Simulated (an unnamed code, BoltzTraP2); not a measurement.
## GaP: deformation potentials from strained cells

Wanted: volume and shear deformation potentials of GaP, with elastic constants from the same runs. The cell was relaxed beforehand at this level; its volume lies 3.2 % under that of the starting entry.

Main program and level: unnamed code; DFT LDA, scalar-relativistic, plane waves, PAW.

### 1. The starting structure

The structure is cubic, space group F-43m (No. 216). The conventional cell has a = 5.391 Å, b = 5.391 Å, c = 5.391 Å, α = 90.00°, β = 90.00°, γ = 90.00°. Ga has 4 P at 2.33 Å nearest. P has 4 Ga at 2.33 Å nearest. Farther neighbours are not listed.

### 2. Tighter thresholds

The runs that follow take small differences, which need a base closer to rest than an ordinary relaxation gives.

Contents of input.yaml:

```yaml
crystal:
  lattice:
    - [0.0, 2.6956501222, 2.6956501222]
    - [2.6956501222, 0.0, 2.6956501222]
    - [2.6956501222, 2.6956501222, 0.0]
  atoms:
    - { symbol: Ga, position: [0.0, 0.0, 0.0] }
    - { symbol: P, position: [0.75, 0.75, 0.75] }
kpoints:
  mp_grid: { grid: [8, 8, 8] }
hamiltonian:
  xc: lda
scf:
  occupations: { method: fixed }
output:
  forces: true
  stress: true
  eigenvalues: true
relax:
  adjacent_minimum: "off"
  f_tol: 0.001
  max_steps: 60
  cell: { stress_tol: 0.01 }
```

The run is started by

```
dft run input.yaml --threads 2 --pin off --max-ram 5120MiB --backend cpu --events-out ev --progress --plain --runs-dir out
```

Numbers of over 12 decimals in the logs are rounded to 6 here.

The log of the run:

```text
Engine: dft, aarch64-unknown-linux-gnu
Pseudopotentials: kind: paw
Pseudopotential: Ga, paw, valence charge 13, recommended cutoff 420 eV (normal), Ga.paw
Pseudopotential: P, paw, valence charge 5, recommended cutoff 420 eV (normal), P.paw
Functional definition: SPW92
  exchange = slater_x
  correlation = pw_c
Crystal: 2 atoms, lattice volume = 39.176 Å³
Basis set: ecut = 420 eV, 749 PW (Γ)
[...]
--- Relaxed structure (1 steps of the walk, 1 accepted, 1 SCFs on fresh bases) ---
  F+E_penalty+E_count = -4433.76554487 eV   max|allowed force component| = 2.961e-16 eV/Å   (the final SCF, on the basis selected at the relaxed cell)
  cell:  # Å, volume = 39.1760 Å³
    - [0.0, 2.6956501222, 2.6956501222]
    - [2.6956501222, 0.0, 2.6956501222]
    - [2.6956501222, 2.6956501222, 0.0]
  atoms:
    - { symbol: Ga, position: [0.0, 0.0, 0.0] }
    - { symbol: P, position: [0.75, 0.75, 0.75] }
[key lines of the parts left out:]
SCF converged after 6 iterations
Free energy (F): -4433.765545 eV
Fermi energy:    7.261653 eV
P = ⅓ Tr σ = -0.0046 GPa (-0.046 kbar)
```

The job ended after 3.9 s (2 threads of Arm Neoverse N1, shared host; peak memory 0.3 GiB).

Little changed from the start: no atom moved by 0.005 Å and no cell edge by 0.1 %.

This step gave:

* free energy: -4433.7655 eV
* pressure: -0.004623 GPa
* energy per atom: -2216.8828 eV
* volume per atom: 19.59 Å³
* VBM k: 0, 0, 0
* CBM k: 0, -0.5, -0.5
* gap on the ground-state mesh: 1.431 eV
* direct gap on the ground-state mesh: 1.881 eV

### 3. Curvature at the band edges

Central differences along 13 directions give the curvature at each extremum. Two step lengths are used, which the caption names.

input.yaml, the sections that differ from step 2:

```yaml
scf:
  occupations: { method: gaussian, width: 0.01 }
  n_extra_bands: 8
output:
  eigenvalues: true
  eigenstates:
    kpoints:
      - [0.0, 0.429117102, 0.429117102]
      - [0.0, 0.432549311, 0.432549311]
      - [0.003432208, 0.429117102, 0.432549311]
      - [0.003432208, 0.432549311, 0.429117102]
      - [0.002426938, 0.43154404, 0.433970978]
      - [-0.002426938, 0.43154404, 0.429117102]
      - [0.002426938, 0.433970978, 0.43154404]
      - [-0.002426938, 0.429117102, 0.43154404]
      [... 204 more points cut here ...]
checkpoint:
  read: start.run
  write: ck
  compress: false
  write_wavefunctions: false
  write_every: 100000
# crystal, kpoints, hamiltonian: as in step 2
# relax: removed
```

The log of the run:

```text
[...]
Crystal: 2 atoms, lattice volume = 39.176 Å³
Basis set: ecut = 420 eV, 749 PW (Γ)
Bands: 17, of which v1, the nominal top of the filled ones, is band 9 counted from 1 (8 counted from 0)
Symmetry: 24 space group operations
[...]
k-points: 29 of 512 (time reversal used)
[...]
--- Band table (eV; the first three rows and the last of 29) ---
  k-point 0: bands = [... 5 lower, -5.5087, 7.2617, 7.2617, 7.2617, 9.1426, 11.0386, 11.0386, 11.0386, ... 4 higher]
  k-point 1: bands = [... 5 lower, -5.2976, 5.5793, 7.0151, 7.0151, 9.7185, 11.4059, 11.4059, 11.6762, ... 4 higher]
  k-point 2: bands = [... 5 lower, -4.6974, 3.2512, 6.5579, 6.5579, 9.3632, 11.9249, 11.9249, 13.6086, ... 4 higher]
  k-point 28: bands = [... 5 lower, -2.2470, 0.4738, 3.4835, 3.6265, 11.8601, 12.1655, 13.2567, 13.3183, ... 4 higher]
[key lines of the parts left out:]
SCF converged after 3 iterations
Free energy (F): -4433.765545 eV
Fermi energy:    7.976979 eV
```

It took 9.9 s on 2 threads; peak memory 0.31 GiB; 19 s of CPU time.

This step gave:

| Item | Value |
| --- | --- |
| gap | 1.382 eV |
| least direct gap at the extrema | 1.881 eV |

Principal masses from central differences at 0.008 and 0.03 1/Å; none where several bands meet, where no mass tensor could be fitted or where the gap at the point is too small for a parabola. Band extrema:

```csv
band,point,k1,k2,k3,valleys in the zone,degeneracy,E - E_VBM (eV),direct gap there (eV),m1 (m_e),m2 (m_e),m3 (m_e),DOS mass of one valley (m_e),conductivity mass (m_e),non-parabolicity (1/eV)
conduction,Γ-X 0.86,0,0.4291,0.4291,6,1,1.382,4.119,0.221,0.221,1.11,0.379,0.302,-
conduction,L,0,0,-0.5,4,1,1.601,2.78,0.131,0.131,1.81,0.315,0.19,-
conduction,Γ,0,0,0,1,1,1.881,1.881,0.114,0.114,0.114,0.114,0.114,0.81
valence,Γ,0,0,0,1,3,0,1.881,-,-,-,-,-,-
```

The refined gap is 1.382 eV, 49 meV under the value on the ground-state mesh, which misses an extremum. The valence top is threefold here, which spin–orbit coupling would split.

### 4. Strained cell: uniform, +0.5 %

Uniform scaling of the cell gives the volume potentials and the stiffness against it.

The cell differs from the one that the last finished run ended in (a 3.812 → 3.831 Å, b 3.812 → 3.831 Å, c 3.812 → 3.831 Å).

Contents of input.yaml:

```yaml
crystal:
  lattice:
    - [0.0, 2.7091283728, 2.7091283728]
    - [2.7091283728, 0.0, 2.7091283728]
    - [2.7091283728, 2.7091283728, 0.0]
  atoms:
    - { symbol: Ga, position: [0.0, 0.0, 0.0] }
    - { symbol: P, position: [0.75, 0.75, 0.75] }
kpoints:
  mp_grid: { grid: [8, 8, 8] }
hamiltonian:
  xc: lda
scf:
  occupations: { method: gaussian, width: 0.01 }
  n_extra_bands: 8
output:
  forces: true
  stress: true
  eigenvalues: true
  eigenstates:
    kpoints:
      - [0.0, 0.429117102, 0.429117102]
      - [0.429117102, 0.0, 0.429117102]
      - [0.429117102, 0.429117102, 0.0]
      - [0.0, 0.5, 0.0]
      - [0.5, 0.0, 0.0]
      - [0.0, 0.0, 0.5]
      - [0.5, 0.5, 0.5]
      - [0.0, 0.0, 0.0]
      - [0.0, 0.0, 0.0]
  write_potential: true
  volumetric_format: npy
```

The log of the run:

```text
[...]
Crystal: 2 atoms, lattice volume = 39.767 Å³
Basis set: ecut = 420 eV, 749 PW (Γ)
Bands: 17, of which v1, the nominal top of the filled ones, is band 9 counted from 1 (8 counted from 0)
Symmetry: 24 space group operations
[...]
k-points: 29 of 512 (time reversal used)
[...]
k-point 0: bands = [... 5 lower, -5.5869, 7.0676, 7.0676, 7.0676, 8.8238, 10.8494, 10.8494, 10.8494, ... 4 higher]
  k-point 1: bands = [... 5 lower, -5.3799, 5.3880, 6.8269, 6.8269, 9.4440, 11.2097, 11.2097, 11.4455, ... 4 higher]
  k-point 2: bands = [... 5 lower, -4.7914, 3.0913, 6.3787, 6.3787, 9.1174, 11.7238, 11.7238, 13.3363, ... 4 higher]
  k-point 28: bands = [... 5 lower, -2.4022, 0.3459, 3.3620, 3.5070, 11.6619, 11.9069, 13.0655, 13.0796, ... 4 higher]
[key lines of the parts left out:]
SCF converged after 6 iterations
Free energy (F): -4433.763107 eV
Fermi energy:    7.798423 eV
P = ⅓ Tr σ = -1.3095 GPa (-13.095 kbar)
```

Wall time 3 s (2 threads); peak memory 0.29 GiB; 5.5 s of CPU time.

From the run's Fermi level; bands 1 to 9 are filled. Levels at the listed points:

```csv
k1,k2,k3,band 7 (eV),band 8 (eV),band 9 (eV),band 10 (eV),band 11 (eV),band 12 (eV)
0,0.4291,0.4291,-7.221,-3.416,-3.416,0.6776,1.213,9.103
0.4291,0,0.4291,-7.221,-3.416,-3.416,0.6776,1.213,9.103
0.4291,0.4291,0,-7.221,-3.416,-3.416,0.6776,1.213,9.103
0,0.5,0,-7.548,-1.887,-1.887,0.824,3.889,3.889
0.5,0,0,-7.548,-1.887,-1.887,0.824,3.889,3.889
0,0,0.5,-7.548,-1.887,-1.887,0.824,3.889,3.889
0.5,0.5,0.5,-7.548,-1.887,-1.887,0.824,3.889,3.889
0,0,0,-0.7308,-0.7308,-0.7308,1.025,3.051,3.051
0,0,0,-0.7308,-0.7308,-0.7308,1.025,3.051,3.051
```

The pressure is -1.31 GPa.

The run ends at a pressure of -1.31 GPa.

### 5. Strained cell: uniform, -0.5 %

The opposite sign, so that central differences cancel the even orders.

The cell differs from the one that the last finished run ended in (a 3.831 → 3.793 Å, b 3.831 → 3.793 Å, c 3.831 → 3.793 Å).

input.yaml: that of step 4 with these lines changed.

```diff
@@ -2,5 +2,5 @@
   lattice:
-    - [0.0, 2.7091283728, 2.7091283728]
-    - [2.7091283728, 0.0, 2.7091283728]
-    - [2.7091283728, 2.7091283728, 0.0]
+    - [0.0, 2.6821718716, 2.6821718716]
+    - [2.6821718716, 0.0, 2.6821718716]
+    - [2.6821718716, 2.6821718716, 0.0]
   atoms:
```

The log of the run:

```text
[...]
Crystal: 2 atoms, lattice volume = 38.591 Å³
Basis set: ecut = 420 eV, 749 PW (Γ)
Bands: 17, of which v1, the nominal top of the filled ones, is band 9 counted from 1 (8 counted from 0)
Symmetry: 24 space group operations
[...]
k-points: 29 of 512 (time reversal used)
[...]
k-point 0: bands = [... 5 lower, -5.4292, 7.4597, 7.4597, 7.4597, 9.4669, 11.2311, 11.2311, 11.2311, ... 4 higher]
  k-point 1: bands = [... 5 lower, -5.2138, 5.7735, 7.2072, 7.2072, 9.9962, 11.6056, 11.6056, 11.9136, ... 4 higher]
  k-point 2: bands = [... 5 lower, -4.6017, 3.4136, 6.7408, 6.7408, 9.6129, 12.1294, 12.1294, 13.8864, ... 4 higher]
  k-point 28: bands = [... 5 lower, -2.0887, 0.6043, 3.6074, 3.7482, 12.0618, 12.4279, 13.4513, 13.5605, ... 4 higher]
[key lines of the parts left out:]
SCF converged after 6 iterations
Free energy (F): -4433.763047 eV
Fermi energy:    8.159187 eV
P = ⅓ Tr σ = 1.3964 GPa (13.964 kbar)
```

Wall time 3 s (2 threads); peak memory 0.29 GiB; 5.4 s of CPU time.

From the run's Fermi level; bands 1 to 9 are filled. Levels at the listed points:

```csv
k1,k2,k3,band 7 (eV),band 8 (eV),band 9 (eV),band 10 (eV),band 11 (eV),band 12 (eV)
0,0.4291,0.4291,-7.307,-3.49,-3.49,0.6549,1.21,9.316
0.4291,0,0.4291,-7.307,-3.49,-3.49,0.6549,1.21,9.316
0.4291,0.4291,0,-7.307,-3.49,-3.49,0.6549,1.21,9.316
0,0.5,0,-7.695,-1.902,-1.902,0.9483,3.911,3.911
0.5,0,0,-7.695,-1.902,-1.902,0.9483,3.911,3.911
0,0,0.5,-7.695,-1.902,-1.902,0.9483,3.911,3.911
0.5,0.5,0.5,-7.695,-1.902,-1.902,0.9483,3.911,3.911
0,0,0,-0.6995,-0.6995,-0.6995,1.308,3.072,3.072
0,0,0,-0.6995,-0.6995,-0.6995,1.308,3.072,3.072
```

The pressure is 1.40 GPa.

The run ends at a pressure of 1.40 GPa.

### 6. Strained cell: along z, +0.5 %

A stretch along z lowers the symmetry: it can split degenerate edges and shift valleys on the z axis against those on x and y.

The cell differs from the one that the last finished run ended in (a 3.793 → 3.822 Å, b 3.793 → 3.822 Å, c 3.793 → 3.812 Å).

input.yaml: that of step 5 with these lines changed.

```diff
@@ -2,5 +2,5 @@
   lattice:
-    - [0.0, 2.6821718716, 2.6821718716]
-    - [2.6821718716, 0.0, 2.6821718716]
-    - [2.6821718716, 2.6821718716, 0.0]
+    - [0.0, 2.6956501222, 2.7091283728]
+    - [2.6956501222, 0.0, 2.7091283728]
+    - [2.6956501222, 2.6956501222, 0.0]
   atoms:
```

The log of the run:

```text
[...]
Crystal: 2 atoms, lattice volume = 39.372 Å³
Basis set: ecut = 420 eV, 749 PW (Γ)
Bands: 17, of which v1, the nominal top of the filled ones, is band 9 counted from 1 (8 counted from 0)
Symmetry: 8 space group operations
[...]
k-points: 59 of 512 (time reversal used)
[...]
k-point 0: bands = [... 5 lower, -5.5348, 7.1771, 7.2063, 7.2063, 9.0357, 10.9718, 10.9718, 10.9828, ... 4 higher]
  k-point 1: bands = [... 5 lower, -5.3251, 5.5152, 6.9402, 6.9639, 9.6267, 11.3380, 11.3418, 11.5995, ... 4 higher]
  k-point 2: bands = [... 5 lower, -4.7289, 3.1977, 6.4816, 6.5141, 9.2807, 11.8504, 11.8648, 13.5175, ... 4 higher]
  k-point 58: bands = [... 5 lower, -2.4204, 0.1919, 4.4134, 4.4134, 8.6616, 8.8801, 17.8323, 17.8323, ... 4 higher]
[key lines of the parts left out:]
SCF converged after 6 iterations
Free energy (F): -4433.765111 eV
Fermi energy:    7.916094 eV
P = ⅓ Tr σ = -0.4501 GPa (-4.501 kbar)
```

It took 5.2 s on 2 threads; peak memory 0.32 GiB; 9.7 s of CPU time.

From the run's Fermi level; bands 1 to 9 are filled. Levels at the listed points:

```csv
k1,k2,k3,band 7 (eV),band 8 (eV),band 9 (eV),band 10 (eV),band 11 (eV),band 12 (eV)
0,0.4291,0.4291,-7.237,-3.453,-3.448,0.6569,1.202,9.126
0.4291,0,0.4291,-7.237,-3.453,-3.448,0.6569,1.202,9.126
0.4291,0.4291,0,-7.271,-3.416,-3.416,0.7005,1.238,9.178
0,0.5,0,-7.595,-1.912,-1.87,0.8656,3.879,3.917
0.5,0,0,-7.595,-1.912,-1.87,0.8656,3.879,3.917
0,0,0.5,-7.595,-1.912,-1.87,0.8656,3.879,3.917
0.5,0.5,0.5,-7.595,-1.912,-1.87,0.8656,3.879,3.917
0,0,0,-0.7389,-0.7098,-0.7098,1.12,3.056,3.056
0,0,0,-0.7389,-0.7098,-0.7098,1.12,3.056,3.056
```

At this level the gap is 1.42 eV on the k-mesh of the self-consistent run, which can miss the band edges.

### 7. Strained cell: along z, -0.5 %

The same strain reversed: the difference of the two runs gives the linear term.

The cell differs from the one that the last finished run ended in (a 3.822 → 3.803 Å, b 3.822 → 3.803 Å, γ 59.8 → 60.2°).

input.yaml: that of step 6 with these lines changed.

```diff
@@ -2,4 +2,4 @@
   lattice:
-    - [0.0, 2.6956501222, 2.7091283728]
-    - [2.6956501222, 0.0, 2.7091283728]
+    - [0.0, 2.6956501222, 2.6821718716]
+    - [2.6956501222, 0.0, 2.6821718716]
     - [2.6956501222, 2.6956501222, 0.0]
```

The log of the run:

```text
[...]
Crystal: 2 atoms, lattice volume = 38.980 Å³
Basis set: ecut = 420 eV, 749 PW (Γ)
Bands: 17, of which v1, the nominal top of the filled ones, is band 9 counted from 1 (8 counted from 0)
Symmetry: 8 space group operations
[...]
k-points: 59 of 512 (time reversal used)
[...]
k-point 0: bands = [... 5 lower, -5.4823, 7.3175, 7.3175, 7.3466, 9.2500, 11.0954, 11.1063, 11.1063, ... 4 higher]
  k-point 1: bands = [... 5 lower, -5.2697, 5.6437, 7.0669, 7.0908, 9.8107, 11.4693, 11.4746, 11.7554, ... 4 higher]
  k-point 2: bands = [... 5 lower, -4.6657, 3.3051, 6.6022, 6.6349, 9.4458, 11.9853, 12.0002, 13.7009, ... 4 higher]
  k-point 58: bands = [... 5 lower, -2.2882, 0.3198, 4.4602, 4.4602, 8.7235, 8.9352, 18.0324, 18.0324, ... 4 higher]
[key lines of the parts left out:]
SCF converged after 6 iterations
Free energy (F): -4433.765125 eV
Fermi energy:    8.035045 eV
P = ⅓ Tr σ = 0.4514 GPa (4.514 kbar)
```

It took 4.8 s on 2 threads; peak memory 0.32 GiB.

From the run's Fermi level; bands 1 to 9 are filled. Levels at the listed points:

```csv
k1,k2,k3,band 7 (eV),band 8 (eV),band 9 (eV),band 10 (eV),band 11 (eV),band 12 (eV)
0,0.4291,0.4291,-7.287,-3.453,-3.448,0.6799,1.226,9.201
0.4291,0,0.4291,-7.287,-3.453,-3.448,0.6799,1.226,9.201
0.4291,0.4291,0,-7.252,-3.486,-3.486,0.6357,1.19,9.243
0,0.5,0,-7.643,-1.916,-1.873,0.9083,3.886,3.927
0.5,0,0,-7.643,-1.916,-1.873,0.9083,3.886,3.927
0,0,0.5,-7.643,-1.916,-1.873,0.9083,3.886,3.927
0.5,0.5,0.5,-7.643,-1.916,-1.873,0.9083,3.886,3.927
0,0,0,-0.7175,-0.7175,-0.6885,1.215,3.06,3.071
0,0,0,-0.7175,-0.7175,-0.6885,1.215,3.06,3.071
```

The run ends at a pressure of 0.45 GPa.

### 8. Strained cell: shear along [111], +0.5 %

A shear along [111] gives the trigonal potential and C44. The ions follow it, since the sublattices can shift against each other.

The cell differs from the one that the last finished run ended in (a 3.803 → 3.831 Å, b 3.803 → 3.831 Å, c 3.812 → 3.831 Å, α 59.9 → 59.3°, β 59.9 → 59.3°, γ 60.2 → 59.3°).

input.yaml: that of step 7 with these lines changed.

```diff
@@ -2,5 +2,5 @@
   lattice:
-    - [0.0, 2.6956501222, 2.6821718716]
-    - [2.6956501222, 0.0, 2.6821718716]
-    - [2.6956501222, 2.6956501222, 0.0]
+    - [0.0269565012, 2.7091283728, 2.7091283728]
+    - [2.7091283728, 0.0269565012, 2.7091283728]
+    - [2.7091283728, 2.7091283728, 0.0269565012]
   atoms:
@@ -32 +32,5 @@
   volumetric_format: npy
+relax:
+  adjacent_minimum: "off"
+  f_tol: 0.002
+  max_steps: 30
```

The log of the run:

```text
[...]
k-point 64: bands = [... 5 lower, -3.3859, 0.3255, 6.1613, 6.1613, 9.0186, 11.9560, 11.9560, 15.4457, ... 4 higher]
--- Relaxed structure (4 steps of the walk, 4 accepted, 0 SCFs on fresh bases) ---
  F+E_penalty+E_count = -4433.76294652 eV   max|allowed force component| = 5.712e-4 eV/Å
  atoms:
    - { symbol: Ga, position: [-0.000698934, -0.000698934, -0.000698934] }
    - { symbol: P, position: [0.750699, 0.750699, 0.750699] }
[key lines of the parts left out:]
SCF converged after 3 iterations
Free energy (F): -4433.762947 eV
Fermi energy:    7.984520 eV
P = ⅓ Tr σ = 0.0039 GPa (0.039 kbar)
```

The job ended after 16 s (2 threads; peak memory 0.35 GiB).

From the run's Fermi level; bands 1 to 9 are filled. Levels at the listed points:

```csv
k1,k2,k3,band 7 (eV),band 8 (eV),band 9 (eV),band 10 (eV),band 11 (eV),band 12 (eV)
0,0.4291,0.4291,-7.27,-3.52,-3.396,0.6481,1.218,9.184
0.4291,0,0.4291,-7.27,-3.52,-3.396,0.6481,1.218,9.184
0.4291,0.4291,0,-7.27,-3.52,-3.396,0.6481,1.218,9.184
0,0.5,0,-7.617,-1.96,-1.891,0.827,3.836,3.903
0.5,0,0,-7.617,-1.96,-1.891,0.827,3.836,3.903
0,0,0.5,-7.617,-1.96,-1.891,0.827,3.836,3.903
0.5,0.5,0.5,-7.659,-1.823,-1.823,1.034,3.971,3.971
0,0,0,-0.8055,-0.68,-0.68,1.145,2.953,3.116
0,0,0,-0.8055,-0.68,-0.68,1.145,2.953,3.116
```

The relaxation ends 0.4 meV an atom lower, with a largest force component of 5.7e-4 eV/Å.

[end of part 1 of 2]

[Launcher and loader lines and one remark on files are left out of these logs.]

[Logs are printed without paths, hosts, clocks, repeated set-up lines and the standing remarks that a program may print on its own settings, such as how far it seeks lower states.]

[Hosts, paths, dates, database ids (printed as entryN), source tags and the programs' standing remarks are cut or masked in the printed files.]
